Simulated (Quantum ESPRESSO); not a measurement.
**CaMn2As2: parallel and opposed starts**

Does CaMn2As2 prefer parallel or opposed moments, or none?

Program: Quantum ESPRESSO 7.5. Level of theory: PBE; plane waves with GBRV 1.5 PBE potentials, no spin-orbit coupling. Results are calculated unless marked as measured.

Report form: the programs' logs are mostly left out.

## Step 1: Set-up

The structure is trigonal, space group P-3m1 (No. 164). The conventional cell has a = 4.000 Å, b = 4.000 Å, c = 6.996 Å, α = 90.00°, β = 90.00°, γ = 120.00°. Nearest to Ca lie 6 As at 2.99 Å. Nearest to Mn lie 4 As at 2.41 to 2.44 Å. Nearest to As lie 4 Mn at 2.41 to 2.44 Å and 3 Ca at 2.99 Å. Farther neighbours are not listed.

The cell comes from Materials Project 2023-11-01, a database of computed structures, and need not be the stable phase.

## Step 2: Run 1 (ferro ++)

The signs are those of the starting moments on the seeded atoms, the atoms that are given a moment.

pw.in reads:

```
&CONTROL
  calculation = 'scf'
  prefix = 'pwscf'
  outdir = './tmp'
  pseudo_dir = './pseudo'
  disk_io = 'nowf'
/
&SYSTEM
  ibrav = 0
  celldm(1) = 8
  nat = 5
  ntyp = 3
  ecutwfc = 40
  ecutrho = 280
  nbnd = 38
  occupations = 'smearing'
  smearing = 'fd'
  degauss = 0.00367493
  nspin = 2
  starting_magnetization(1) = 0
  starting_magnetization(2) = 0.2333
  starting_magnetization(3) = 0
/
&ELECTRONS
  conv_thr = 1d-08
  electron_maxstep = 150
  mixing_beta = 0.3
/
ATOMIC_SPECIES
Ca     40.0780 ca_pbe_v1.uspp.F.UPF
Mn     54.9380 mn_pbe_v1.5.uspp.F.UPF
As     74.9216 as_pbe_v1.uspp.F.UPF
CELL_PARAMETERS alat
   0.9449428353769    0.0000000000000    0.0000000000000
  -0.4724714177002    0.8183445005569    0.0000000000000
   0.0000000000000    0.0000000000000    1.6524556556542
ATOMIC_POSITIONS crystal
Ca      0.0000000000    0.0000000000    0.0000000000
Mn      0.3333333300    0.6666666700    0.6158690000
Mn      0.6666666700    0.3333333300    0.3841310000
As      0.6666666700    0.3333333300    0.7290990000
As      0.3333333300    0.6666666700    0.2709010000
K_POINTS automatic
10 10 6 0 0 0
```

Started as:

```sh
OMP_NUM_THREADS=1 mpirun -n 4 pw.x -nk 4 -in pw.in > pw.out
```

Wall time 63 s (4 MPI ranks of Intel Xeon 6975P-C (Granite Rapids), shared host); peak memory 0.68 GiB.

Spin moment in the atom's sphere by atom:

```csv
atom,spin moment in the atom's sphere (μB)
Ca1,0.00
Mn2,2.55
Mn3,2.55
As4,-0.09
As5,-0.09
```

Read from the output:

```
smearing term TS       : 0.02981 eV
magnetization          : 5.285 μB
absolute magnetization : 5.908 μB
final state            : ferromagnetic
```

Spin density in the ac plane at fractional y = 0.333, with atoms of Mn and As within 0.2 Å of it.

Ten even steps from '0' (-0.1 e/Å³) to '9' (4.0 e/Å³), each cell a mean:
```
00000000000000
00000000000000
00000000000000
00000000000000
00000000000000
00000000000000
00000000000000
00000000000000
00000000000000
00000000000000
00000000000000
00000000000000
00000000131000
00000001474100
00000002898200
00000001474100
00000000121000
00000000000000
00000000000000
00000000000000
00000000000000
00000000000000
00000000000000
00000000000000
```
Columns run along a (4.0 Å), rows up along c (7.0 Å). Atoms in or near the plane, at fractional coordinates: Mn at (0.67, 0.38), As at (0.67, 0.73).

Valence density in the ac plane at fractional y = 0.333, with atoms of Mn and As within 0.2 Å of it. It is the smooth field of the valence electrons, not physical close to the nuclei.

Ten steps, logarithmic in the rise over the least value, from '_' (0 e/Å³) to '@' (17 e/Å³), each cell a mean:
```
____________________________
________________......______
____________....::::::....__
__________..::::::--::::::..
..______....::--::..::--::..
..______..::::::::==::::::::
..........::::::--++--::::::
..........::::::..::..::::::
............::::------::::..
............::::::::::::::..
..______......::::::::::....
__________....::------::....
..______....::==**##**==::..
....__......--**@@@@@@**--..
............--##@@@@@@##--..
............--**@@@@@@**--..
............::--++**++--::..
..............::::--::::....
............................
..........__________________
__....______________________
____________________________
____________________________
____..______________________
```
Columns run along a (4.0 Å), rows up along c (7.0 Å). Atoms in or near the plane, at fractional coordinates: Mn at (0.67, 0.38), As at (0.67, 0.73).

## Step 3: Run 2 (antiferro q=(0,1/2,0) +−−+)

The cell is doubled to 10 atoms to hold this order. The wavevector q is in fractions of the reciprocal vectors of the crystal's primitive cell, as the cells of these inputs are built from it; moments change sign between cells as cos(2π q·R).

pw.in reads:

```
&CONTROL
  calculation = 'scf'
  prefix = 'pwscf'
  outdir = './tmp'
  pseudo_dir = './pseudo'
  disk_io = 'nowf'
/
&SYSTEM
  ibrav = 0
  celldm(1) = 8
  nat = 10
  ntyp = 4
  ecutwfc = 40
  ecutrho = 280
  nbnd = 64
  occupations = 'smearing'
  smearing = 'fd'
  degauss = 0.00367493
  nspin = 2
  starting_magnetization(1) = 0
  starting_magnetization(2) = 0.2333
  starting_magnetization(3) = -0.2333
  starting_magnetization(4) = 0
/
&ELECTRONS
  conv_thr = 2d-08
  electron_maxstep = 150
  mixing_beta = 0.3
/
ATOMIC_SPECIES
Ca     40.0780 ca_pbe_v1.uspp.F.UPF
Mn1    54.9380 mn_pbe_v1.5.uspp.F.UPF
Mn2    54.9380 mn_pbe_v1.5.uspp.F.UPF
As     74.9216 as_pbe_v1.uspp.F.UPF
CELL_PARAMETERS alat
   0.9449428353769    0.0000000000000    0.0000000000000
  -0.9449428354005    1.6366890011138    0.0000000000000
   0.0000000000000    0.0000000000000    1.6524556556542
ATOMIC_POSITIONS crystal
Ca      0.0000000000    0.0000000000    0.0000000000
Ca      0.0000000000    0.5000000000    0.0000000000
Mn1     0.3333333300    0.3333333350    0.6158690000
Mn2     0.3333333300    0.8333333350    0.6158690000
Mn2     0.6666666700    0.1666666650    0.3841310000
Mn1     0.6666666700    0.6666666650    0.3841310000
As      0.6666666700    0.1666666650    0.7290990000
As      0.6666666700    0.6666666650    0.7290990000
As      0.3333333300    0.3333333350    0.2709010000
As      0.3333333300    0.8333333350    0.2709010000
K_POINTS automatic
10 5 6 0 0 0
```

Run time: 7.4 min. Hardware: 4 MPI ranks; peak memory 1.9 GiB; 30 min of CPU time.

Spin moment in the atom's sphere by atom:

```csv
atom,spin moment in the atom's sphere (μB)
Ca1,0.00
Ca2,0.00
Mn3,3.26
Mn4,-3.26
Mn5,-3.26
Mn6,3.26
As7,-0.01
As8,0.01
As9,0.01
As10,-0.01
```

This step gave:

- smearing term TS: 0.03161 eV
- magnetization: 0 μB
- absolute magnetization: 14.86 μB
- final state: antiferromagnetic

Spin density in the bc plane at fractional x = 0.333, with atoms of Mn and As within 0.2 Å of it.

Ten even steps from '_' (-4.7 e/Å³) to '@' (4.7 e/Å³), each cell a mean:
```
++++++++++++++++++++++++++++++++++++++++++++
++++++++++++++++++++++++++++++++++++++++++++
++++++++++++++++++++++++++++++++++======++++
++++++++++++++++++++++++++++++++==========++
++++++++++++++++++++++++++++++============++
++++++++++++++**++++++++++++++======--======
++++++++++++##@@##++++++++++======::__::====
==++++++++++##@@##++++++++++======::__::====
==++++++++++++**++++++++++++========--======
========++++++++++++++++++++++==============
========++++++++++++++++++++++++====++++++++
========++++++======++++++++++++++++++++++++
========++++++++====++++++++++++++++++++++++
++====++++++++++++==++++++++++====++++++++++
++++++++++++++++++++++++++++++++++++++++++++
++++++++++++++++++++++++++++++++++++++++++++
++++++++++++++++++++++++++++++++++++++++++++
++++++++++++++++++++++++++++++++++++++++++++
++++++++++++++++++++++++++++++++++++++++++++
```
Columns run along b (8.0 Å), rows up along c (7.0 Å). Atoms in or near the plane, at fractional coordinates: Mn at (0.33, 0.62), Mn at (0.83, 0.62), As at (0.33, 0.27), As at (0.83, 0.27).

Valence density in the bc plane at fractional x = 0.333, with atoms of Mn and As within 0.2 Å of it. It is the smooth field of the valence electrons, not physical close to the nuclei.

Ten steps, logarithmic in the rise over the least value, from '_' (0 e/Å³) to '@' (16 e/Å³), each cell a mean:
```
________________________..__________________
____________________________________________
........______________........______________
............__..__................__..__....
..::::......::--::......::::......::--::....
..........--**##**--............--**##**--..
........::++@@@@@@==::........::++@@@@@@++::
........::++@@@@@@++..........::++@@@@@@++..
..____....--**%%**--....____....--**%%**--..
______....::------....______....::------::..
..........::::::::::............::::::::::..
........::::------::..........::::------::..
........::--::::::--::........::--::::::--::
........::--::++::--::........::--::++::--::
..____..::--::--::--::..____..::--::--::--::
________..::--::--::..________..::--::--::..
________....::::::....________....::::::....
____________......________________......____
____________________________________________
```
Columns run along b (8.0 Å), rows up along c (7.0 Å). Atoms in or near the plane, at fractional coordinates: Mn at (0.33, 0.62), Mn at (0.83, 0.62), As at (0.33, 0.27), As at (0.83, 0.27).

## Step 4: Start 3: antiferro +−

pw.in reads:

```
&CONTROL
  calculation = 'scf'
  prefix = 'pwscf'
  outdir = './tmp'
  pseudo_dir = './pseudo'
  disk_io = 'nowf'
/
&SYSTEM
  ibrav = 0
  celldm(1) = 8
  nat = 5
  ntyp = 4
  ecutwfc = 40
  ecutrho = 280
  nbnd = 34
  occupations = 'smearing'
  smearing = 'fd'
  degauss = 0.00367493
  nspin = 2
  starting_magnetization(1) = 0
  starting_magnetization(2) = 0.2333
  starting_magnetization(3) = -0.2333
  starting_magnetization(4) = 0
/
&ELECTRONS
  conv_thr = 1d-08
  electron_maxstep = 150
  mixing_beta = 0.3
/
ATOMIC_SPECIES
Ca     40.0780 ca_pbe_v1.uspp.F.UPF
Mn1    54.9380 mn_pbe_v1.5.uspp.F.UPF
Mn2    54.9380 mn_pbe_v1.5.uspp.F.UPF
As     74.9216 as_pbe_v1.uspp.F.UPF
CELL_PARAMETERS alat
   0.9449428353769    0.0000000000000    0.0000000000000
  -0.4724714177002    0.8183445005569    0.0000000000000
   0.0000000000000    0.0000000000000    1.6524556556542
ATOMIC_POSITIONS crystal
Ca      0.0000000000    0.0000000000    0.0000000000
Mn1     0.3333333300    0.6666666700    0.6158690000
Mn2     0.6666666700    0.3333333300    0.3841310000
As      0.6666666700    0.3333333300    0.7290990000
As      0.3333333300    0.6666666700    0.2709010000
K_POINTS automatic
10 10 6 0 0 0
```

Wall time 77 s (4 MPI ranks); peak memory 0.74 GiB; 5.1 min of CPU time.

Spin moment in the atom's sphere by atom:

```csv
atom,spin moment in the atom's sphere (μB)
Ca1,0.00
Mn2,3.20
Mn3,-3.20
As4,-0.01
As5,0.01
```

Read from the output:

```yaml
smearing_term_ts: 0.02209 eV
magnetization: 0 μB
absolute_magnetization: 7.399 μB
final_state: antiferromagnetic
```

## Step 5: Start 4: antiferro q=(0,1/2,0) +−+−

This order needs a doubled cell of 10 atoms.

pw.in reads:

```
&CONTROL
  calculation = 'scf'
  prefix = 'pwscf'
  outdir = './tmp'
  pseudo_dir = './pseudo'
  disk_io = 'nowf'
/
&SYSTEM
  ibrav = 0
  celldm(1) = 8
  nat = 10
  ntyp = 4
  ecutwfc = 40
  ecutrho = 280
  nbnd = 64
  occupations = 'smearing'
  smearing = 'fd'
  degauss = 0.00367493
  nspin = 2
  starting_magnetization(1) = 0
  starting_magnetization(2) = 0.2333
  starting_magnetization(3) = -0.2333
  starting_magnetization(4) = 0
/
&ELECTRONS
  conv_thr = 2d-08
  electron_maxstep = 150
  mixing_beta = 0.3
/
ATOMIC_SPECIES
Ca     40.0780 ca_pbe_v1.uspp.F.UPF
Mn1    54.9380 mn_pbe_v1.5.uspp.F.UPF
Mn2    54.9380 mn_pbe_v1.5.uspp.F.UPF
As     74.9216 as_pbe_v1.uspp.F.UPF
CELL_PARAMETERS alat
   0.9449428353769    0.0000000000000    0.0000000000000
  -0.9449428354005    1.6366890011138    0.0000000000000
   0.0000000000000    0.0000000000000    1.6524556556542
ATOMIC_POSITIONS crystal
Ca      0.0000000000    0.0000000000    0.0000000000
Ca      0.0000000000    0.5000000000    0.0000000000
Mn1     0.3333333300    0.3333333350    0.6158690000
Mn2     0.3333333300    0.8333333350    0.6158690000
Mn1     0.6666666700    0.1666666650    0.3841310000
Mn2     0.6666666700    0.6666666650    0.3841310000
As      0.6666666700    0.1666666650    0.7290990000
As      0.6666666700    0.6666666650    0.7290990000
As      0.3333333300    0.3333333350    0.2709010000
As      0.3333333300    0.8333333350    0.2709010000
K_POINTS automatic
10 5 6 0 0 0
```

Run time: 7.1 min. Hardware: 4 MPI ranks; peak memory 1.9 GiB.

Numbers from this step:

* smearing term TS: 0.05834 eV
* magnetization: 0 μB
* absolute magnetization: 13.66 μB
* final state: antiferromagnetic
* largest moment: 2.979 μB

## Step 6: Start 5: no spin polarisation

pw.in reads:

```
&CONTROL
  calculation = 'scf'
  prefix = 'pwscf'
  outdir = './tmp'
  pseudo_dir = './pseudo'
  disk_io = 'nowf'
/
&SYSTEM
  ibrav = 0
  celldm(1) = 8
  nat = 5
  ntyp = 3
  ecutwfc = 40
  ecutrho = 280
  nbnd = 34
  occupations = 'smearing'
  smearing = 'fd'
  degauss = 0.00367493
/
&ELECTRONS
  conv_thr = 1d-08
  electron_maxstep = 150
  mixing_beta = 0.3
/
ATOMIC_SPECIES
Ca     40.0780 ca_pbe_v1.uspp.F.UPF
Mn     54.9380 mn_pbe_v1.5.uspp.F.UPF
As     74.9216 as_pbe_v1.uspp.F.UPF
CELL_PARAMETERS alat
   0.9449428353769    0.0000000000000    0.0000000000000
  -0.4724714177002    0.8183445005569    0.0000000000000
   0.0000000000000    0.0000000000000    1.6524556556542
ATOMIC_POSITIONS crystal
Ca      0.0000000000    0.0000000000    0.0000000000
Mn      0.3333333300    0.6666666700    0.6158690000
Mn      0.6666666700    0.3333333300    0.3841310000
As      0.6666666700    0.3333333300    0.7290990000
As      0.3333333300    0.6666666700    0.2709010000
K_POINTS automatic
10 10 6 0 0 0
```

Elapsed: 30 s, on 4 MPI ranks; peak memory 0.48 GiB; 2 min of CPU time.

Read from the output:

```yaml
smearing_term_ts: 0.07454 eV
final_state: non-magnetic (no spin polarisation)
```

## Step 7: Ranking

An order is kept where moments of 0.15 μB or more survive with the typed signs; meshes match where a doubled cell samples the same k points as the first cell.

Orders:

```csv
start,final state,typed order kept,energy over the lowest (meV a seeded atom),largest site moment (μB),net moment (μB a cell of the first run),mesh matched,CPU time (s)
ferro ++,ferromagnetic,yes,213.7,2.548,5.285,yes,251.8
"antiferro q=(0,1/2,0) +--+",antiferromagnetic,yes,75.67,3.255,0,yes,1785
antiferro +-,antiferromagnetic,yes,0,3.204,0,yes,306.1
"antiferro q=(0,1/2,0) +-+-",antiferromagnetic,yes,163.9,2.979,0,yes,1702
no spin polarisation,non-magnetic,-,694.5,0,0,yes,117.3
```

## Step 8: Summary of results

```
lowest state found      : antiferromagnetic (from antiferro +-)
largest site moment     : 3.20 μB
next state with moments : antiferromagnetic, 75.7 meV a seeded atom higher
state without moments   : 695 meV a seeded atom higher
```

What this shows: Only these 5 starts were compared; other wavevectors, canted and longer-period orders were not.

[Logs and program files are shortened in this print: banners, set-up blocks, solver, clock and traceback lines can be left out without a mark of their own.]

[Logs are printed without paths, hosts, clocks, repeated set-up lines and the standing remarks that a program may print on its own settings, such as how far it seeks lower states.]

[Hosts, paths, dates, database ids (printed as entryN), source tags and the programs' standing remarks are cut or masked in the printed files.]

[Where a cell is said to come from a database of computed structures, the database is the Materials Project.]
